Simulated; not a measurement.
# AlH3 (Fd-3m):H_i (6-fold void), thermodynamic levels from a 64-atom cell

Aim: at which Fermi levels does H_i (6-fold void) in AlH3 (Fd-3m) change its charge? The model is a cell of 64 host atoms with 1 H put in.

Calculated with an electronic-structure code; place-levels on PBEsol runs: charge-transition levels and formation energies with image-charge correction and potential alignment at the atomic sites.

Report form: the programs' logs are mostly left out.

In doubt: warnings of the run leave room for a lower electronic state (in some of the runs), so energies may not be the lowest and differences between runs may mislead.

### Step 1. The starting structure

The cell holds 65 atoms: 16 Al and 49 H. Cell: a = 9.021 Å, b = 9.021 Å, c = 9.021 Å, α = 90.0°, β = 90.0°, γ = 90.0°. It derives from AlH3 (space group Fd-3m). Nearest the centre at fractional (0.250, 0.250, 0.250): H65 at 0.00 Å, H50 at 2.74 Å, H63 at 2.74 Å, H54 at 2.74 Å, H41 at 2.74 Å, H45 at 2.74 Å, H59 at 2.74 Å, H25 at 3.23 Å.

Known beforehand: the electronic dielectric constant, 3.61, and the static one, 7.73, from a response run on this crystal (DFPT, PBEsol) at that run's own cell.

The cell's shortest repeat is 9.0 Å.

### Step 2. What was run first

A transition level is the Fermi level at which two charge states cost the same, so each charge needs its own total energy, at its own relaxed structure.

Random displacements of about 0.05 Å break the site symmetry at the start, so that the relaxation can reach a distorted minimum if there is one. Forces are taken at one point at (¼, ¼, ¼). The cell holds 1 electron more than the neutral one, with a uniform background that keeps it neutral on the whole.

The sampling was tested on the host first: at the k-points planned (1x1x1 shifted 0.25 0.25 0.25) its energy lies 0.000 eV an atom from the dense-mesh value, under the bound of 0.02 eV set for this test; that bounds the host's error, not the defect's.

One state's input; the others differ in charge, spin, start and seed, and in occupations where the table says so.

Contents of qm1.relax/input.yaml:

```yaml
crystal:
  lattice:
    - [9.02102757, 0.0, 0.0]
    - [0.0, 9.02102757, 0.0]
    - [0.0, 0.0, 9.02102757]
  atoms:
    - { symbol: Al, position: [0.125, 0.375, 0.875] }
    - { symbol: Al, position: [0.125, 0.875, 0.375] }
    - { symbol: Al, position: [0.625, 0.375, 0.375] }
    - { symbol: Al, position: [0.625, 0.875, 0.875] }
    - { symbol: Al, position: [0.375, 0.125, 0.875] }
    - { symbol: Al, position: [0.375, 0.625, 0.375] }
    - { symbol: Al, position: [0.875, 0.125, 0.375] }
    - { symbol: Al, position: [0.875, 0.625, 0.875] }
    - { symbol: Al, position: [0.375, 0.375, 0.625] }
    - { symbol: Al, position: [0.375, 0.875, 0.125] }
    - { symbol: Al, position: [0.875, 0.375, 0.125] }
    - { symbol: Al, position: [0.875, 0.875, 0.625] }
    - { symbol: Al, position: [0.125, 0.125, 0.625] }
    - { symbol: Al, position: [0.125, 0.625, 0.125] }
    - { symbol: Al, position: [0.625, 0.125, 0.125] }
    - { symbol: Al, position: [0.625, 0.625, 0.625] }
    - { symbol: H, position: [0.0, 0.0, 0.30329928] }
    - { symbol: H, position: [0.0, 0.5, 0.80329928] }
    - { symbol: H, position: [0.5, 0.0, 0.80329928] }
    - { symbol: H, position: [0.5, 0.5, 0.30329928] }
    - { symbol: H, position: [0.0, 0.0, 0.69670072] }
    - { symbol: H, position: [0.0, 0.5, 0.19670072] }
    - { symbol: H, position: [0.5, 0.0, 0.19670072] }
    - { symbol: H, position: [0.5, 0.5, 0.69670072] }
    - { symbol: H, position: [0.0, 0.30329928, 0.0] }
    - { symbol: H, position: [0.0, 0.80329928, 0.5] }
    - { symbol: H, position: [0.5, 0.30329928, 0.5] }
    - { symbol: H, position: [0.5, 0.80329928, 0.0] }
    - { symbol: H, position: [0.0, 0.19670072, 0.5] }
    - { symbol: H, position: [0.0, 0.69670072, 0.0] }
    - { symbol: H, position: [0.5, 0.19670072, 0.0] }
    - { symbol: H, position: [0.5, 0.69670072, 0.5] }
    - { symbol: H, position: [0.30329928, 0.0, 0.0] }
    - { symbol: H, position: [0.30329928, 0.5, 0.5] }
    - { symbol: H, position: [0.80329928, 0.0, 0.5] }
    - { symbol: H, position: [0.80329928, 0.5, 0.0] }
    - { symbol: H, position: [0.19670072, 0.0, 0.5] }
    - { symbol: H, position: [0.19670072, 0.5, 0.0] }
    - { symbol: H, position: [0.69670072, 0.0, 0.0] }
    - { symbol: H, position: [0.69670072, 0.5, 0.5] }
    - { symbol: H, position: [0.25, 0.25, 0.94670072] }
    - { symbol: H, position: [0.25, 0.75, 0.44670072] }
    - { symbol: H, position: [0.75, 0.25, 0.44670072] }
    - { symbol: H, position: [0.75, 0.75, 0.94670072] }
    - { symbol: H, position: [0.25, 0.25, 0.55329928] }
    - { symbol: H, position: [0.25, 0.75, 0.05329928] }
[... 10 lines left out ...]
    - { symbol: H, position: [0.44670072, 0.25, 0.75] }
    - { symbol: H, position: [0.44670072, 0.75, 0.25] }
    - { symbol: H, position: [0.94670072, 0.25, 0.25] }
    - { symbol: H, position: [0.94670072, 0.75, 0.75] }
    - { symbol: H, position: [0.05329928, 0.25, 0.75] }
    - { symbol: H, position: [0.05329928, 0.75, 0.25] }
    - { symbol: H, position: [0.55329928, 0.25, 0.25] }
    - { symbol: H, position: [0.55329928, 0.75, 0.75] }
  supercell: [1, 1, 1]
  defects: [{ interstitial: { symbol: H, position: [0.25, 0.25, 0.25] } }]
total_charge: -1
basis:
  ecutwfc: 420
  xc_grid: 2
hamiltonian:
  xc: pbesol
kpoints:
  mp_grid: { grid: [1, 1, 1], shift: [0.25, 0.25, 0.25] }
scf:
  occupations: { method: fixed }
  max_iter: 60
output:
  forces: true
  charged_corrections: { epsilon: 3.61, static_epsilon: 7.73 }
relax:
  f_tol: 0.02
  max_steps: 80
  random_displacement: { amplitude: 0.05, seed: 4821 }
checkpoint:
  write: "../qm1.relax.run"
  compress: false
  write_wavefunctions: true
  write_every: 100000
```

The run is started by

```bash
$ dft run input.yaml --threads 4 --pin off --max-ram 7536MiB --backend cpu --events-out ev --progress --plain --runs-dir out
```

Defect states can disperse in a cell of this size, so the energy is taken again at a 2×2×2 shifted mesh, on the relaxed structure.

The run of this state that the levels use, under PBEsol:

Contents of qm1.point/input.yaml:

```yaml
crystal:
  checkpoint: "../qm1.relax.run"
  host: checkpoint
total_charge: -1
basis:
  ecutwfc: 420
  xc_grid: 2
hamiltonian:
  xc: pbesol
kpoints:
  mp_grid: { grid: [2, 2, 2], shift: [0.5, 0.5, 0.5] }
scf:
  occupations: { method: fermi_dirac, width: 0.01 }
  max_iter: 60
output:
  forces: true
  eigenvalues: true
  charged_corrections:
    epsilon: 3.61
    static_epsilon: 7.73
    defect_position: [0.25, 0.25, 0.25]
  eigenstates: { localisation: true }
  populations: true
  band_densities: [{ bands: [v1, v1] }, { bands: [c1, c1] }]
  write_density: true
  write_potential: true
  volumetric_format: npy
  elf: true
checkpoint:
  read: "../qm1.relax.run"
  write: "../qm1.point.run"
  compress: false
  write_wavefunctions: false
  write_every: 100000
```

Relaxations under PBEsol at one point at (¼, ¼, ¼); times on 4 threads of Arm Neoverse V2, shared host:

```
charge  moment (μB)  occupations        outcome  steps  largest displacement against the far atoms (Å)   time
    −1            0        fixed      converged     17                                            2.31   35 s
     0            1        fixed      converged      4                                            0.04   21 s
    +1            0        fixed  not converged      -                                               -  9.2 s
    +1            0  fermi-dirac      converged     24                                            2.10   55 s
    +1            2        fixed      converged      5                                            0.05   28 s
```

Single points under PBEsol at a 2×2×2 shifted mesh; times on 4 threads of Arm Neoverse V2, shared host:

```csv
charge,moment (μB),occupations,outcome,time
−1,0,fermi-dirac,converged,18 s
0,1,fermi-dirac,converged,38 s
+1,0,fermi-dirac,converged,15 s
+1,2,fermi-dirac,converged,34 s
```

Distances (Å) from H65 to the nearest atoms after relaxation with PBEsol:

```
charge  moment (μB)       1.       2.       3.      4.      5.      6.
    −1            0  Al 1.87  Al 1.87  Al 1.88  H 2.10  H 2.10  H 2.10
     0            1   H 2.70   H 2.71   H 2.73  H 2.74  H 2.77  H 2.77
    +1            0   H 0.76   H 2.50   H 2.56  H 2.66  H 2.70  H 2.82
    +1            2   H 2.69   H 2.71   H 2.72  H 2.74  H 2.76  H 2.77
```

### Step 3. Levels against the band edges, PBEsol

A charged cell interacts with its images and the background, and its potential has another zero than the host's. place-levels removes the first by a point-charge model, screened by the static dielectric constant since the ions have relaxed around the charge, and the second by comparing potentials at atoms far from the defect.

The host is a run of the defect-free crystal in the same cutoffs, grids and k-points, so that basis and sampling errors cancel in part in the differences. Its band edges come from a run of the primitive cell that searches the zone for them. Chemical potentials are energies per atom of H (H2 molecule), run with the same functional and cutoff.

Contents of levels.point.yaml:

```yaml
host:
  run: host.point.run
  levels_from: { run: edges.point.run }
states: [qm1.point.run, q0_M1.point.run, qp1.point.run, qp1_M2.point.run]
geometry_from:
  qm1.point.run: qm1.relax.run
  q0_M1.point.run: q0_M1.relax.run
  qp1.point.run: qp1.relax_smeared.run
  qp1_M2.point.run: qp1_M2.relax.run
  host.point.run: host.relax.run
chemical_potentials:
  H:
    energy: -15.609288
    dataset: "<sha256 of the dataset>"
epsilon: 3.61
static_epsilon: 7.73
vertical:
  - { from: qm1.point.run, to: qm1.point_neutral.run }
  - { from: qp1.point.run, to: qp1.point_neutral.run }
  - { from: qp1_M2.point.run, to: qp1_M2.point_neutral.run }
```

The run is started by

```bash
$ dft place-levels levels.point.yaml -- --threads 4 --pin off --max-ram 7536MiB
```

Run time: 0.4 s. Hardware: 4 threads of Arm Neoverse V2, shared host.

Levels between the charges placed, in eV above the valence top:

```
        gap (eV)  (+1/0)  (0/−1)
PBEsol      2.94    2.76    1.28
```

Corrections by state:

```csv
charge,moment (μB),image terms and alignment (eV),band filling (eV),ε used,"over the lowest of its charge, as the program ranks them, band filling apart (eV)"
+1,0.0,0.146,-,7.73,0.000
0,1.0,0.000,-,-,0.000
−1,0.0,0.164,-,7.73,0.000
+1,2.0,0.130,-,7.73,3.336
```

The charged structures listed were also run neutral, and place-levels reads from each pair, by the potential or the spins, how wide the charge is by which they differ; that can be the carrier of either run.

```csv
charge,rms radius (Å),spread where it is widest against the cell (Å),wide from (Å),reading
+1,3.6,2.26,1.56,wide
−1,2.7,1.58,1.56,wide
```

The neutral runs of these pairs need not share the spin of the lowest neutral state, and very wide values only mean spread over the cell.

From the program's caveats on the states, each cut to its opening words:

- charge +1: how wide its charge is, is not read beside other atoms or cores, and a band state would take no correction
- charge +1: its alignment with the host at atomic sites is doubtful: a part of the defect, H at [0.2502, 0.9465, 0.2502], stands 2.74 Å off the defect's place or the [...]
- charge +1, 0 (1 μB), −1, +1 (2 μB): its alignment with the host at atomic sites is doubtful: the cell is too small to show whether the defect's potential has decayed: take a larger one
- charge 0 (1 μB): flagged: stability check not made
- charge −1: it parts from the run at its places by a charge that spreads by about 1.6 Å along one vector (1.6 Å or more is wide), by its potential at epsilon 3.61, taken [...]
- charge +1 (2 μB): it parts from the run at its places by a charge that spreads by about 4.4 Å along one vector (1.6 Å or more is wide), by its potential at epsilon 3.61, taken [...]
- charge +1 (2 μB): its sublattices stand up to 0.0363 Å off the host's, which by the two runs' forces adds about +0.01 eV to its energy against the host's, and moves the band [...]

Chemical potentials of the elements' reference phases, run alike. Formation energies (elemental references), with the Fermi level at the valence top and at the conduction bottom (gap 2.94 eV):

| charge | at valence top (eV) | at conduction bottom (eV) | correction included (eV) |
| --- | --- | --- | --- |
| +1 | -0.52 | 2.42 | 0.15 |
| 0 | 2.24 | 2.24 | 0.00 |
| −1 | 3.52 | 0.58 | 0.16 |

```csv
Fermi level (eV),lowest formation energy (eV)
0.00,-0.52
0.27,-0.25
0.53,0.02
0.80,0.28
1.07,0.55
1.34,0.82
1.60,1.09
1.87,1.35
2.14,1.38
2.41,1.12
2.67,0.85
2.94,0.58
```

### Step 4. A changed set-up

A choice is tested by changing it alone.

levels.try0.yaml is levels.point.yaml with these lines changed:

```diff
-epsilon: 3.61
-static_epsilon: 7.73
+epsilon: 500.0
+static_epsilon: 500.0
```

The run is started by

```bash
$ dft place-levels levels.try0.yaml -- --threads 4 --pin off --max-ram 7536MiB
```

Run time: 0.39 s. Hardware: 4 threads of Arm Neoverse V2, shared host.

The change: a very large dielectric constant, which removes the point-charge term and changes the alignment.

Levels in eV above the valence top; the changed ones are not the defect's:

```
           gap (eV)  (+1/0)  (0/−1)
  changed      2.94    2.90    1.14
as set up      2.94    2.76    1.28
```

The largest shift is 0.15 eV.

### Step 5. What a wrong or other choice does

The levels are placed again with one choice changed, to see how much they rest on it.

levels.try1.yaml is levels.point.yaml with these lines changed:

```diff
-epsilon: 3.61
-static_epsilon: 7.73
+epsilon: 1.0001
+static_epsilon: 1.0001
```

The run is started by

```bash
$ dft place-levels levels.try1.yaml -- --threads 4 --pin off --max-ram 7536MiB
```

The job ended after 0.39 s (4 threads of Arm Neoverse V2, shared host).

The change: no screening of the image charge.

Levels in eV above the valence top; the changed ones are not the defect's:

```csv
,gap (eV),(+1/0),(0/−1)
changed,2.94,1.75,2.30
as set up,2.94,2.76,1.28
```

The largest shift is 1.01 eV.

### Step 6. Results

| Quantity | Value |
| --- | --- |
| gap of the host | 2.94 eV (PBEsol) |
| level (plus 1/0) | 2.76 eV above the valence top, not a change between lowest states |
| level (0/minus 1) | 1.28 eV above the valence top, not a change between lowest states |
| level (plus 1/minus 1) | 2.02 eV above the valence top |
| lowest of the charges placed, just above the valence top (0.02 eV) | +1 |
| lowest of the charges placed, just below the conduction bottom (0.02 eV) | −1 |
| lowest formation energy at mid-gap of the charges run, elemental references | 0.95 eV |
| standing of these levels | doubtful, see below |

Of the charges placed (−1, 0 and +1), the lowest changes at 2.02 eV (+1/−1) above the valence top, in a gap of 2.94 eV. A neutral run at a charged structure lies 0.10 eV below the neutral state placed. Unless it holds a band carrier, charge 0 isn't at its lowest here, and with that energy the steps would read (+1/0) 2.65 eV and (0/−1) 1.39 eV, which can change which charges are lowest. (+1/−1) passes over charge 0, which lies 0.74 eV above the two there; a lower structure or spin state of it, if missed, would change that. Charges above +1 and below −1 were not placed, so these runs say nothing of levels that involve them. States placed: +1 at 0 μB and 2 μB; 0 at 1 μB; −1 at 0 μB. Other spin states or structures, where not listed, weren't placed. At charge −1 the atom put in ends up to 2.3 Å from its starting place, so the name tells the start alone and the levels can join different sites. The program doubts the alignment of potentials for at least one state, a sign that the cell is small. Keep in mind: PBEsol makes the gap too small and tends to spread out bound carriers.

[Logs are printed without paths, hosts, clocks, repeated set-up lines and the standing remarks that a program may print on its own settings, such as how far it seeks lower states.]

[Hosts, paths, dates, database ids (printed as entryN), source tags and the programs' standing remarks are cut or masked in the printed files.]

[Where a table of states has a column of steps, it counts the stored structures, which are thinned; the runs took as many ionic steps or more.]

[A defect's name tells the site on which it was built; relaxed atoms can leave that site.]

[For some hosts the program warned that the k-mesh of the response run may be too coarse for force constants and the static dielectric constant; such warnings are not shown here.]
